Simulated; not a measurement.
All by the program, PBEsol, independent particles, without spin-orbit coupling, without spin polarisation; meshes and broadenings differ.

Question: Order these by electronic dielectric constant ε∞ (mean of the axes), highest first.
A. SrHF (P4/nmm), 14.7 Å³ an atom
B. H2CClF (P2_1), 13.4 Å³ an atom
C. BaZnPF (P4/nmm), 20.4 Å³ an atom
D. SiC (F-43m), 10.3 Å³ an atom

Answer: C (8.48), D (7.35), A (3.28), B (2.57).

For reference: H2CClF, least direct gap 5.96 eV, ε∞ = 2.63 along the first axis, strongest peak along the first axis at 8.20 eV; SrHF, least direct gap 2.93 eV, ε∞ = 3.24 along the first axis, strongest peak along the first axis at 5.41 eV; SiC, least direct gap 4.45 eV, ε∞ = 7.35 along the first axis, strongest peak along the first axis at 6.80 eV; BaZnPF, least direct gap 0.36 eV, ε∞ = 9.17 along the first axis, strongest peak along the first axis at 3.21 eV.

Note: cells built here by substitution need not match a known phase.

Measured cost of this study's runs, whether or not they are used above (cutoff 420 eV), on shared hosts:

| run | level | formula | atoms | k-mesh | dense mesh | hardware | wall time |
| --- | --- | --- | --- | --- | --- | --- | --- |
| SCF and bands | PBEsol | H2CClF | 10 | 5×6×4 | – | 4 threads of Intel Xeon at 2.50GHz (Skylake/Cascade Lake) | 13 s |
| SCF and optical response | PBEsol | H2CClF | 10 | 5×6×4 | 6×6×4 | 4 threads of Intel Xeon at 2.50GHz (Skylake/Cascade Lake) | 81 s |
| cell relaxation | PBE | SrHF | 6 | 6×6×4 | – | 2 threads of Arm Neoverse V1 | 23 s |
| SCF and bands | PBE | SrHF | 6 | 6×6×4 | – | 2 threads of Arm Neoverse V1 | 4.4 s |
| SCF and optical response | PBEsol | SrHF | 6 | 6×6×4 | 8×8×4 | 2 threads of Arm Neoverse V1 | 40 s |
| SCF and bands | PBE | SiC | 2 | 9×9×9 | – | 4 threads of Arm Neoverse V2 | 1 s |
| SCF and optical response | PBEsol | SiC | 2 | 9×9×9 | 12×12×12 | 4 threads of Arm Neoverse V2 | 3.1 s |
| SCF and bands | PBEsol | BaZnPF | 8 | 6×6×3 | – | 4 threads of Intel Xeon at 2.70GHz | 7.5 s |
| SCF and optical response | PBEsol | BaZnPF | 8 | 6×6×3 | 6×6×4 | 4 threads of Intel Xeon at 2.70GHz | 61 s |
